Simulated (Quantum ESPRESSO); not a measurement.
# SrO (Fm-3m): modes at Γ and the response to a field, part 2 of 2

Aim: the zone-centre modes of SrO (Fm-3m).

Quantum ESPRESSO 7.5; DFT LDA, scalar-relativistic, plane waves, PseudoDojo norm-conserving pseudopotentials.

So far. Step 2 (A first look): A gap of 3.2 eV opens on this mesh, so the crystal is taken as an insulator; the start stands at -4.0 GPa. Step 4 (Ground state): The cell stands at 0.002 GPa, close enough for phonons. The relaxed cell has a = 5.061 Å (conventional setting).

The database entry behind the starting cell differs from later determinations by our own check (about 0.5 % short), so it need not match the best structure at ambient conditions.

## Step 5: Zone-centre response

At q = 0 one unit cell holds all displacements; symmetry groups them into irreducible representations that are solved one by one. The response to a field gives ε∞ and the Born charges, which polar modes need.

Input file ph.in:

```
phonons
&inputph
   prefix = 'x'
   outdir = './tmp'
   fildyn = 'g.dyn'
   tr2_ph = 1.0d-18
   epsil = .true.
/
0.000000000000 0.000000000000 0.000000000000
```

Run with:

```
OMP_NUM_THREADS=1 mpirun -n 4 ph.x -nk 4 -in ph.in > ph.out
```

Log:

```text
[banners, grids, parts of the stress and lines that vanish by symmetry left out]
[banner, memory and clock lines left out]
Program PHONON v.7.5

     ./tmp/x.save/

     IMPORTANT: XC functional enforced from input :
     Exchange-correlation= PW
                           (   1   4   0   0   0   0   0)
     Any further DFT definition will be discarded
     Please, verify this is what you really want

     G-vector sticks info

     Reading collected, re-writing distributed wavefunctions in ./tmp/

     Number and degeneracy of irreps per q-point
       N         xq(1)         xq(2)         xq(3)   N irreps
       1   0.000000000   0.000000000   0.000000000       2
        3   3

     Calculation of q =    0.0000000   0.0000000   0.0000000

     phonons

     bravais-lattice index     =            0
     lattice parameter (alat)  =       6.7627  a.u.
     unit-cell volume          =     218.6960 (a.u.)^3
     number of atoms/cell      =            2
     number of atomic types    =            2
     kinetic-energy cut-off    =      92.0000  Ry
     charge density cut-off    =     368.0000  Ry
     convergence threshold     =      1.0E-18
     beta                      =       0.7000
     number of iterations used =            4
     Exchange-correlation= PW
                           (   1   4   0   0   0   0   0)

     celldm(1)=    6.76268  celldm(2)=    0.00000  celldm(3)=    0.00000
     celldm(4)=    0.00000  celldm(5)=    0.00000  celldm(6)=    0.00000

     crystal axes: (cart. coord. in units of alat)
               a(1) = ( -0.7071  0.0000  0.7071 )
               a(2) = (  0.0000  0.7071  0.7071 )
               a(3) = ( -0.7071  0.7071  0.0000 )

     reciprocal axes: (cart. coord. in units 2 pi/alat)
               b(1) = ( -0.7071 -0.7071  0.7071 )
               b(2) = (  0.7071  0.7071  0.7071 )
               b(3) = ( -0.7071  0.7071 -0.7071 )

     Atoms inside the unit cell:

     Cartesian axes

     site n.  atom      mass           positions (alat units)
        1  Sr     87.6200   tau(    1) = (   -0.70711    0.70711    0.70711  )
        2  O      15.9990   tau(    2) = (    0.00000    0.00000    0.00000  )

     Computing dynamical matrix for
                    q = (   0.0000000   0.0000000   0.0000000 )

     49 Sym.Ops. (with q -> -q+G )

     G cutoff =  426.3097  (  26229 G-vectors)     FFT grid: ( 45, 45, 45)
     number of k points=    29
                       cart. coord. in units 2pi/alat
        k(    1) = (   0.0000000   0.0000000   0.0000000), wk =   0.0039062
        k(    2) = (  -0.0883883   0.0883883  -0.0883883), wk =   0.0312500
        k(    3) = (  -0.1767767   0.1767767  -0.1767767), wk =   0.0312500
        [... further k-points left out ...]

     PseudoPot. # 1 for Sr read from file:
     ./pseudo/Sr.upf
     Pseudo is Norm-conserving + core correction, Zval = 10.0
     Using radial grid of 1812 points,  6 beta functions with:
                l(1) =   0
                l(2) =   0
                l(3) =   1
                l(4) =   1
                l(5) =   2
                l(6) =   2

     PseudoPot. # 2 for O  read from file:
     ./pseudo/O.upf
     Pseudo is Norm-conserving + core correction, Zval =  6.0
     Using radial grid of  926 points,  5 beta functions with:
                l(1) =   0
                l(2) =   0
                l(3) =   1
                l(4) =   1
                l(5) =   2

     Mode symmetry, O_h (m-3m)  point group:

     Electric field:
     Dielectric constant
     Born effective charges as d Force / d E

     Atomic displacements:
     There are    2 irreducible representations

     Representation     1      3 modes -  To be done

     Representation     2      3 modes -  To be done

     Alpha used in Ewald sum =   2.8000

     Electric Fields Calculation

      iter #   1   av.it.:   6.9
      thresh= 1.000E-02 alpha_mix =  0.700 |ddv_scf|^2 =  3.493E-08

      iter #   2   av.it.:  12.7
      thresh= 1.869E-05 alpha_mix =  0.700 |ddv_scf|^2 =  2.056E-09

      iter #   3   av.it.:  12.4
      thresh= 4.534E-06 alpha_mix =  0.700 |ddv_scf|^2 =  5.095E-11

      iter #   4   av.it.:  12.6
      thresh= 7.138E-07 alpha_mix =  0.700 |ddv_scf|^2 =  1.626E-12

      iter #   5   av.it.:  12.1
      thresh= 1.275E-07 alpha_mix =  0.700 |ddv_scf|^2 =  4.710E-14

      iter #   6   av.it.:  12.2
      thresh= 2.170E-08 alpha_mix =  0.700 |ddv_scf|^2 =  1.544E-16

      iter #   7   av.it.:  12.4
      thresh= 1.243E-09 alpha_mix =  0.700 |ddv_scf|^2 =  7.292E-18

      iter #   8   av.it.:  12.7
      thresh= 2.700E-10 alpha_mix =  0.700 |ddv_scf|^2 =  5.788E-21

     End of electric fields calculation

          Dielectric constant in cartesian axis

          (       3.862308404      -0.000000000      -0.000000000 )
          (      -0.000000000       3.862308404       0.000000000 )
          (      -0.000000000       0.000000000       3.862308404 )

          Effective charges (d Force / dE) in cartesian axis without acoustic sum rule applied (asr)

           atom    1  Sr    Mean Z*:        2.47556
      Ex  (        2.47556       -0.00000       -0.00000 )
      Ey  (       -0.00000        2.47556        0.00000 )
      Ez  (       -0.00000       -0.00000        2.47556 )
           atom    2  O     Mean Z*:       -2.47586
      Ex  (       -2.47586        0.00000       -0.00000 )
      Ey  (        0.00000       -2.47586       -0.00000 )
      Ez  (       -0.00000       -0.00000       -2.47586 )

          Effective charges Sum: Mean:       -0.00030
             -0.00030       -0.00000       -0.00000
              0.00000       -0.00030       -0.00000
             -0.00000        0.00000       -0.00030

          Effective charges (d Force / dE) in cartesian axis with asr applied:
           atom    1  Sr    Mean Z*:        2.47571
      E*x (        2.47571       -0.00000        0.00000 )
      E*y (       -0.00000        2.47571        0.00000 )
      E*z (        0.00000        0.00000        2.47571 )
           atom    2  O     Mean Z*:       -2.47571
      E*x (       -2.47571        0.00000       -0.00000 )
      E*y (        0.00000       -2.47571       -0.00000 )
      E*z (       -0.00000       -0.00000       -2.47571 )

     Representation #   1 modes #   1   2   3

     Self-consistent Calculation

      iter #   1   av.it.:   7.0
      thresh= 1.000E-02 alpha_mix =  0.700 |ddv_scf|^2 =  4.976E-07

      iter #   2   av.it.:  12.9
      thresh= 7.054E-05 alpha_mix =  0.700 |ddv_scf|^2 =  1.243E-08

      iter #   3   av.it.:  13.1
      thresh= 1.115E-05 alpha_mix =  0.700 |ddv_scf|^2 =  2.214E-10

      iter #   4   av.it.:  12.9
      thresh= 1.488E-06 alpha_mix =  0.700 |ddv_scf|^2 =  5.705E-12

      iter #   5   av.it.:  13.0
      thresh= 2.389E-07 alpha_mix =  0.700 |ddv_scf|^2 =  9.283E-14

      iter #   6   av.it.:  12.7
      thresh= 3.047E-08 alpha_mix =  0.700 |ddv_scf|^2 =  1.608E-16

[...]
End of self-consistent calculation

     Convergence has been achieved

     Representation #   2 modes #   4   5   6

     Self-consistent Calculation

[...]
iter #   2   av.it.:  12.9
      thresh= 6.168E-05 alpha_mix =  0.700 |ddv_scf|^2 =  2.541E-08

      iter #   3   av.it.:  12.8
      thresh= 1.594E-05 alpha_mix =  0.700 |ddv_scf|^2 =  3.612E-10

      iter #   4   av.it.:  12.6
      thresh= 1.900E-06 alpha_mix =  0.700 |ddv_scf|^2 =  4.152E-13

      iter #   5   av.it.:  12.7
      thresh= 6.443E-08 alpha_mix =  0.700 |ddv_scf|^2 =  8.046E-15

      iter #   6   av.it.:  12.8
      thresh= 8.970E-09 alpha_mix =  0.700 |ddv_scf|^2 =  1.665E-16

      iter #   7   av.it.:  13.0
      thresh= 1.290E-09 alpha_mix =  0.700 |ddv_scf|^2 =  3.880E-18

      iter #   8   av.it.:  12.9
      thresh= 1.970E-10 alpha_mix =  0.700 |ddv_scf|^2 =  2.770E-20

     End of self-consistent calculation

     Convergence has been achieved

     Number of q in the star =    1
     List of q in the star:
          1   0.000000000   0.000000000   0.000000000

          Dielectric constant in cartesian axis

          (       3.862308404      -0.000000000      -0.000000000 )
          (      -0.000000000       3.862308404       0.000000000 )
          (      -0.000000000       0.000000000       3.862308404 )

          Effective charges (d Force / dE) in cartesian axis without acoustic sum rule applied (asr)

           atom    1  Sr    Mean Z*:        2.47556
      Ex  (        2.47556       -0.00000       -0.00000 )
      Ey  (       -0.00000        2.47556        0.00000 )
      Ez  (       -0.00000       -0.00000        2.47556 )
           atom    2  O     Mean Z*:       -2.47586
      Ex  (       -2.47586        0.00000       -0.00000 )
      Ey  (        0.00000       -2.47586       -0.00000 )
      Ez  (       -0.00000       -0.00000       -2.47586 )

          Effective charges Sum: Mean:       -0.00030
             -0.00030       -0.00000       -0.00000
              0.00000       -0.00030       -0.00000
             -0.00000        0.00000       -0.00030

          Effective charges (d Force / dE) in cartesian axis with asr applied:
           atom    1  Sr    Mean Z*:        2.47571
      E*x (        2.47571       -0.00000        0.00000 )
      E*y (       -0.00000        2.47571        0.00000 )
      E*z (        0.00000        0.00000        2.47571 )
           atom    2  O     Mean Z*:       -2.47571
      E*x (       -2.47571        0.00000       -0.00000 )
      E*y (        0.00000       -2.47571       -0.00000 )
      E*z (       -0.00000       -0.00000       -2.47571 )

     Diagonalizing the dynamical matrix

     q = (    0.000000000   0.000000000   0.000000000 )

 **************************************************************************
     freq (    1) =       0.024760 [THz] =       0.825903 [cm-1]
     freq (    2) =       0.024760 [THz] =       0.825903 [cm-1]
     freq (    3) =       0.024760 [THz] =       0.825903 [cm-1]
     freq (    4) =       6.496456 [THz] =     216.698438 [cm-1]
     freq (    5) =       6.496456 [THz] =     216.698438 [cm-1]
     freq (    6) =       6.496456 [THz] =     216.698438 [cm-1]
 **************************************************************************

     Mode symmetry, O_h (m-3m)  point group:

     freq (   1-   3) =          0.8  [cm-1]   --> T_1u G_15  G_4- I
     freq (   4-   6) =        216.7  [cm-1]   --> T_1u G_15  G_4- I
```

Elapsed: 2.5 min, on 4 MPI ranks of Arm Neoverse V1, shared host; 10 min of CPU time.

Numbers from this step:

```yaml
miss_of_the_charge_sum_rule: 3.00e-4 e
largest_acoustic_frequency_at_the_zone_centre_before_the_sum_rule: 0.83 cm⁻¹
highest_optical_zone_centre_mode_no_lo_to_term: 216.7 cm⁻¹
lowest_optical_zone_centre_mode: 216.7 cm⁻¹
mean_high_frequency_dielectric_constant: 3.862
largest_born_charge_in_size_third_of_the_trace: 2.476 e
```

Born charge (rows field, columns displacement), before the sum rule (e), principal values of the symmetric part by kind of site:

| atom | atoms with these values | low | middle | high | mean |
| --- | --- | --- | --- | --- | --- |
| Sr1 | 1 | 2.48 | 2.48 | 2.48 | 2.48 |
| O2 | 1 | -2.48 | -2.48 | -2.48 | -2.48 |

In full for Sr1:

```
2.48 0.00 0.00
0.00 2.48 0.00
0.00 0.00 2.48
```

High-frequency dielectric tensor:

```
3.86 0.00 0.00
0.00 3.86 0.00
0.00 0.00 3.86
```

The acoustic modes at Γ come out as far as 0.8 cm⁻¹ from zero, where they should vanish, a small numerical error; the Born charges miss their sum rule by 3.0e-4 e, which is good.

## Step 6: Zone-centre analysis

A rigid shift of the crystal must cost nothing, but grids and finite bases break this; the acoustic sum rule is imposed before the matrix is diagonalised again. With Born charges the intensities follow, and the static dielectric tensor.

Input file dynmat.in:

```
&input
   fildyn = 'g.dyn'
   asr = 'simple'
   fileig = 'dynmat.eig'
   lperm = .true.
/
```

Run with:

```
dynmat.x -in dynmat.in > dynmat.out
```

Log:

```text
[banner, memory and clock lines left out]
Program DYNMAT v.7.5

     Reading Dynamical Matrix from file g.dyn
     ...Force constants read
     ...epsilon and Z* read
     A direction for q was not specified:TO-LO splitting will be absent

     Polarizability (A^3 units)
     multiply by 0.511744 for Clausius-Mossotti correction
         7.381604   -0.000000   -0.000000
        -0.000000    7.381604    0.000000
        -0.000000    0.000000    7.381604

     IR activities are in (D/A)^2/amu units

# mode   [cm-1]    [THz]      IR
    1      0.00    0.0000    0.0000
    2      0.00    0.0000    0.0000
    3      0.00    0.0000    0.0000
    4    216.69    6.4961   10.4523
    5    216.69    6.4961   10.4523
    6    216.69    6.4961   10.4523

Electronic dielectric permittivity tensor (relative, adimensional)
         3.862308   -0.000000   -0.000000
        -0.000000    3.862308    0.000000
        -0.000000    0.000000    3.862308

 ... with zone-center polar mode contributions
        18.512789    0.000000    0.000000
         0.000000   18.512789    0.000000
         0.000000    0.000000   18.512789
```

Run time: 0.47 s. Hardware: 1 thread.

Numbers from this step:

- mean static dielectric constant: 18.51

Unit eigenvectors of the mass-weighted matrix after the sum rule; no LO-TO term. Modes at Γ, with each element's share of the kinetic energy:

| mode | frequency (cm⁻¹) | symmetry | Sr % | O % |
| --- | --- | --- | --- | --- |
| 1 | 0.0 | acoustic | 85 | 15 |
| 2 | 0.0 | acoustic | 85 | 15 |
| 3 | 0.0 | acoustic | 85 | 15 |
| 4 | 216.7 | T1u | 15 | 85 |
| 5 | 216.7 | T1u | 15 | 85 |
| 6 | 216.7 | T1u | 15 | 85 |

Displacements in mode 5 (216.7 cm⁻¹), the largest set to 1:
```
Sr1  0.00  0.00 -0.18
O2   0.00  0.00  1.00
```

Degenerate modes summed, no LO-TO term. Lines of the infrared spectrum (strongest = 100):

| position (cm⁻¹) | lines merged | label | IR intensity, relative |
| --- | --- | --- | --- |
| 217 | 3 | T1u | 100 |

Static dielectric tensor (ions relaxed, fixed cell):

```
18.51  0.00  0.00
 0.00 18.51  0.00
 0.00  0.00 18.51
```

The rule moves no optical mode by more than 0.1 cm⁻¹.

## Step 7: The LO-TO splitting (1 0 0)

A longitudinal polar mode sets up a macroscopic field that stiffens it; the term hangs on the direction from which q goes to zero.

Input file dynmat.in:

```
&input
   fildyn = 'g.dyn'
   asr = 'simple'
   fileig = 'dynmat.eig'
   q(1) = 1.0
   q(2) = 0.0
   q(3) = 0.0
/
```

Run with:

```
dynmat.x -in dynmat.in > dynmat.out
```

Log:

```text
[banner, memory and clock lines left out]
Program DYNMAT v.7.5

     Reading Dynamical Matrix from file g.dyn
     ...Force constants read
     ...epsilon and Z* read

     Polarizability (A^3 units)
     multiply by 0.511744 for Clausius-Mossotti correction
         7.381604   -0.000000   -0.000000
        -0.000000    7.381604    0.000000
        -0.000000    0.000000    7.381604

     IR activities are in (D/A)^2/amu units

# mode   [cm-1]    [THz]      IR
    1     -0.00   -0.0000    0.0000
    2     -0.00   -0.0000    0.0000
    3      0.00    0.0000    0.0000
    4    216.69    6.4961   10.4523
    5    216.69    6.4961   10.4523
    6    474.40   14.2222   10.4523
```

Run time: 0.47 s. Hardware: 1 thread.

Read from the output:

* highest mode moved by the LO-TO term: 474.4 cm⁻¹

Zone-centre frequencies as printed; negative means imaginary. Modes:

| mode | frequency (cm⁻¹) |
| --- | --- |
| 1 | 0 |
| 2 | 0 |
| 3 | 0 |
| 4 | 216.7 |
| 5 | 216.7 |
| 6 | 474.4 |

The field moves one mode, from 217 to 474 cm⁻¹; the others stay.

## Step 8: Summary of results

| Property | Result |
| --- | --- |
| space group after relaxation | Fm-3m |
| volume per atom | 16.2 Å³ |
| gap on the k-mesh | 3.13 eV |
| highest optical zone-centre mode (no LO-TO term) | 216.7 cm⁻¹ |
| highest mode moved by the LO-TO term | 474.4 cm⁻¹ |
| mean high-frequency dielectric constant | 3.86 |
| largest Born charge in size (third of the trace) | 2.48 e |
| mean static dielectric constant | 18.5 |
| imaginary optical modes at the zone centre (no q mesh in this session) | none |

At the LDA level the optical modes of SrO (Fm-3m) at the zone centre (no LO-TO term) lie at 217 cm⁻¹. Along the directions run, the highest mode that the macroscopic field moves lies at 474 cm⁻¹. Lattice motion raises the mean dielectric constant from 3.862 to 18.51. The Born charge of O is -2.476 e against a formal charge of -2, somewhat above it. The Lyddane-Sachs-Teller relation holds: (ωLO/ωTO)² is 4.79 and ε₀/ε∞ is 4.79. These are harmonic frequencies at zero temperature: anharmonic shifts and linewidths and thermal expansion are left out.

[Host names and launcher messages were left out of these logs when they were recorded.]

[Logs are printed without paths, hosts, clocks, repeated set-up lines and the standing remarks that a program may print on its own settings, such as how far it seeks lower states.]

[Hosts, paths, dates, database ids (printed as entryN), source tags and the programs' standing remarks are cut or masked in the printed files.]
